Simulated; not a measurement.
# KNiF3 (Pm-3m): how robust is the cRPA U?, part 2 of 2

What does U in KNiF3 (Pm-3m) depend on besides the window?

Constrained RPA on LDA, plane waves, PAW.

So far. Step 6 (Changed: accuracy low): On the Ni d shell, screening brings the on-site interaction from 23.3 eV down to U = 8.11 eV. Step 8 (Changed: r2SCAN): On the Ni d shell, screening brings the on-site interaction from 23.9 eV down to U = 9.06 eV.

The database entry behind the starting cell differs from later determinations by our own check (about 0.35 % short), so it need not match the best structure at ambient conditions.

## (9) Changed: potentials

This step: constrained RPA on LDA, plane waves, PAW.

Contents of input.yaml:

```yaml
crystal:
  lattice:
    - [0.0, 0.0, -4.0]
    - [0.0, -4.0, 0.0]
    - [-4.0, 0.0, 0.0]
  atoms:
    - { symbol: K, position: [0.0, 0.0, 0.0] }
    - { symbol: Ni, position: [0.5, 0.5, 0.5] }
    - { symbol: F, position: [0.5, 0.5, 0.0] }
    - { symbol: F, position: [0.0, 0.5, 0.5] }
    - { symbol: F, position: [0.5, 0.0, 0.5] }
kpoints:
  mp_grid: { grid: [6, 6, 6] }
hamiltonian:
  xc: lda
  pseudopotentials: { kind: paw, source: dft }
scf:
  occupations: { method: gaussian, width: 0.08 }
  n_extra_bands: 19
  max_iter: 150
  lower_state_search: "off"
output:
  crpa:
    kmesh: [4, 4, 4]
    target_bands: [v4, c1]
    projections: [{ species: Ni, l: d, shell: 3 }]
```

Started as:

```bash
$ dft run input.yaml --threads 4 --pin off --max-ram 9216MiB --backend cpu --events-out ev --progress --plain --runs-dir out
```

Numbers of over 12 decimals in the logs are rounded to 6 here.

The program printed:

```text
[...]
Crystal: 5 atoms, lattice volume = 64.000 Å³
Basis set: ecut = 1050 eV, 4945 PW (Γ)
Bands: 43, of which v1, the nominal top of the filled ones, is band 24 counted from 1 (23 counted from 0)
Symmetry: 48 space group operations
[...]
k-points: 20 of 216
[...]
χ-basis size per q: N_G = 208..251
[...]
screened: U = 8.1120 eV, U' = 6.8172 eV, J = 0.6468 eV
      screened d-shell averages: U_bar = F0 = 7.0762 eV, J_bar = 0.9057 eV
      screened, to within: U = 7.3e-3 eV, U' = 7.3e-3 eV, J = 7.9e-4 eV
      screened d-shell averages, to within: U_bar = 6.0e-3 eV, J_bar = 1.1e-3 eV
      bare: V = 23.2578 eV, V' = 21.6509 eV, J = 0.7811 eV
      bare d-shell averages: V_bar = F0 = 21.9722 eV, J_bar = 1.1025 eV
[...]
[key lines of the parts left out:]
SCF converged after 9 iterations
Free energy (F): -9652.844097 eV
Fermi energy:    6.540232 eV
```

The job ended after 4.7 min (4 threads of Arm Neoverse V2, shared host; peak memory 1.2 GiB).

This step gave:

```yaml
u: 8.112 eV
u_prime_inter_orbital: 6.817 eV
j: 0.6468 eV
bare_v: 23.26 eV
bare_j: 0.7811 eV
stated_bound_on_u: 0.007217 eV
u_over_bare_v: 0.3488
electrons_in_the_window: 8.000
head_of_the_constrained_inverse_dielectric_matrix: 0.4285
least_eigenvalue_of_the_projection_s_overlap: 0.7028
target_functions: 5
bands_in_the_sums: 50
width_of_the_target_bands: 2.358 eV
weight_of_the_projected_orbitals_in_the_window: 0.8780
```

On the Ni d shell, screening brings the on-site interaction from 23.3 eV down to U = 8.11 eV.

## (10) Changed: volume +3 %

The cell differs from the one that the last finished run ended in (a 4.000 → 4.040 Å, b 4.000 → 4.040 Å, c 4.000 → 4.040 Å).

Edit input.yaml of step 9 so:

```diff
@@ -2,5 +2,5 @@
   lattice:
-    - [0.0, 0.0, -4.0]
-    - [0.0, -4.0, 0.0]
-    - [-4.0, 0.0, 0.0]
+    - [0.0, 0.0, -4.0396065362]
+    - [0.0, -4.0396065362, 0.0]
+    - [-4.0396065362, 0.0, 0.0]
   atoms:
@@ -15,3 +15,2 @@
   xc: lda
-  pseudopotentials: { kind: paw, source: dft }
 scf:
@@ -26 +25,6 @@
     projections: [{ species: Ni, l: d, shell: 3 }]
+  local_orbitals:
+    kmesh: [8, 8, 8]
+    orbitals: [{ species: Ni, l: d, shell: 3 }]
+    window: { bands: [v4, c1] }
+    seedname: lo
```

The program printed:

```text
[...]
Crystal: 5 atoms, lattice volume = 65.920 Å³
Basis set: ecut = 420 eV, 1309 PW (Γ)
Bands: 43, of which v1, the nominal top of the filled ones, is band 24 counted from 1 (23 counted from 0)
Symmetry: 48 space group operations
[...]
k-points: 20 of 216
[...]
χ-basis size per q: N_G = 232..280
[...]
screened: U = 8.0806 eV, U' = 6.7823 eV, J = 0.6487 eV
      screened d-shell averages: U_bar = F0 = 7.0419 eV, J_bar = 0.9084 eV
      screened, to within: U = 2.7e-2 eV, U' = 2.7e-2 eV, J = 1.1e-3 eV
      screened d-shell averages, to within: U_bar = 2.5e-2 eV, J_bar = 1.5e-3 eV
      bare: V = 23.2578 eV, V' = 21.6495 eV, J = 0.7819 eV
      bare d-shell averages: V_bar = F0 = 21.9712 eV, J_bar = 1.1036 eV
[...]
[key lines of the parts left out:]
SCF converged after 6 iterations
Free energy (F): -9652.897185 eV
Fermi energy:    6.015117 eV
```

Elapsed: 58 s, on 4 threads; peak memory 0.59 GiB.

Numbers from this step:

* U: 8.081 eV
* U prime (inter-orbital): 6.782 eV
* J: 0.6487 eV
* bare V: 23.26 eV
* bare J: 0.7819 eV
* stated bound on U: 0.02637 eV
* U over bare V: 0.3474
* electrons in the window: 8.000
* head of the constrained inverse dielectric matrix: 0.4309
* least eigenvalue of the projection's overlap: 0.6869
* target functions: 5
* bands in the sums: 50
* r.m.s. miss of the model bands: 1.02e-4 eV
* width of the target bands: 2.230 eV
* weight of the projected orbitals in the window: 0.8736

On the Ni d shell, screening brings the on-site interaction from 23.3 eV down to U = 8.08 eV.

## (11) Side by side

Times are wall times on 4 threads of Arm Neoverse V2, shared host, good to a factor of about two.

```
          run  bare V (eV)  U (eV)  J (eV)  bound on U (eV)  width (eV)     time
target window        23.27   8.124   0.649           0.0299        2.35     50 s
   6×6×6 mesh        23.24   8.167   0.649           0.0264        2.35  5.3 min
   2×2×2 mesh        23.68   8.693   0.661           0.0215        2.35    7.5 s
accuracy high        23.27   8.126   0.649           0.0012        2.35     90 s
 accuracy low        23.27   8.113   0.648           0.0957        2.35     43 s
       r2SCAN        23.85   9.056   0.678           0.0236        2.93     91 s
   potentials        23.26   8.112   0.647           0.0072        2.36  4.7 min
  volume +3 %        23.26   8.081   0.649           0.0264        2.23     58 s
```

## (12) Outcome

```yaml
target_window: U 8.12 eV, J 0.65 eV
6x6x6_mesh: U 8.17 eV, J 0.65 eV
2x2x2_mesh: U 8.69 eV, J 0.66 eV
accuracy_high: U 8.13 eV, J 0.65 eV
accuracy_low: U 8.11 eV, J 0.65 eV
r2scan: U 9.06 eV, J 0.68 eV
potentials: U 8.11 eV, J 0.65 eV
volume_plus_3: U 8.08 eV, J 0.65 eV
```

In words: 6×6×6 mesh moves U by +0.04 eV (within the solver's bounds, for the mean over orbitals) at 6.4 times the time. 2×2×2 mesh moves U by +0.57 eV at 0.15 times the time. Accuracy high moves U by +0.002 eV (within the solver's bounds, for the mean over orbitals). Accuracy low moves U by −0.01 eV (within the solver's bounds, for the mean over orbitals). r2SCAN moves U by +0.93 eV. Potentials moves U by −0.01 eV (within the solver's bounds, for the mean over orbitals) at 5.7 times the time. Volume +3 % moves U by −0.04 eV (within the solver's bounds, for the mean over orbitals). The printed bound covers the solver alone, not the mesh. The parent state is non-magnetic and the interaction static (zero frequency); U depends on the window and the orbitals, so it belongs to this model alone.

[Paths, hosts, dates, memory and timing lines, banners, echoed tables and standing remarks are left out of the program output.]

[Logs are printed without paths, hosts, clocks, repeated set-up lines and the standing remarks that a program may print on its own settings, such as how far it seeks lower states.]

[Runs of the session that timed out or met a known fault of the program may be left out.]

[Hosts, paths, dates, database ids (printed as entryN), source tags and the programs' standing remarks are cut or masked in the printed files.]
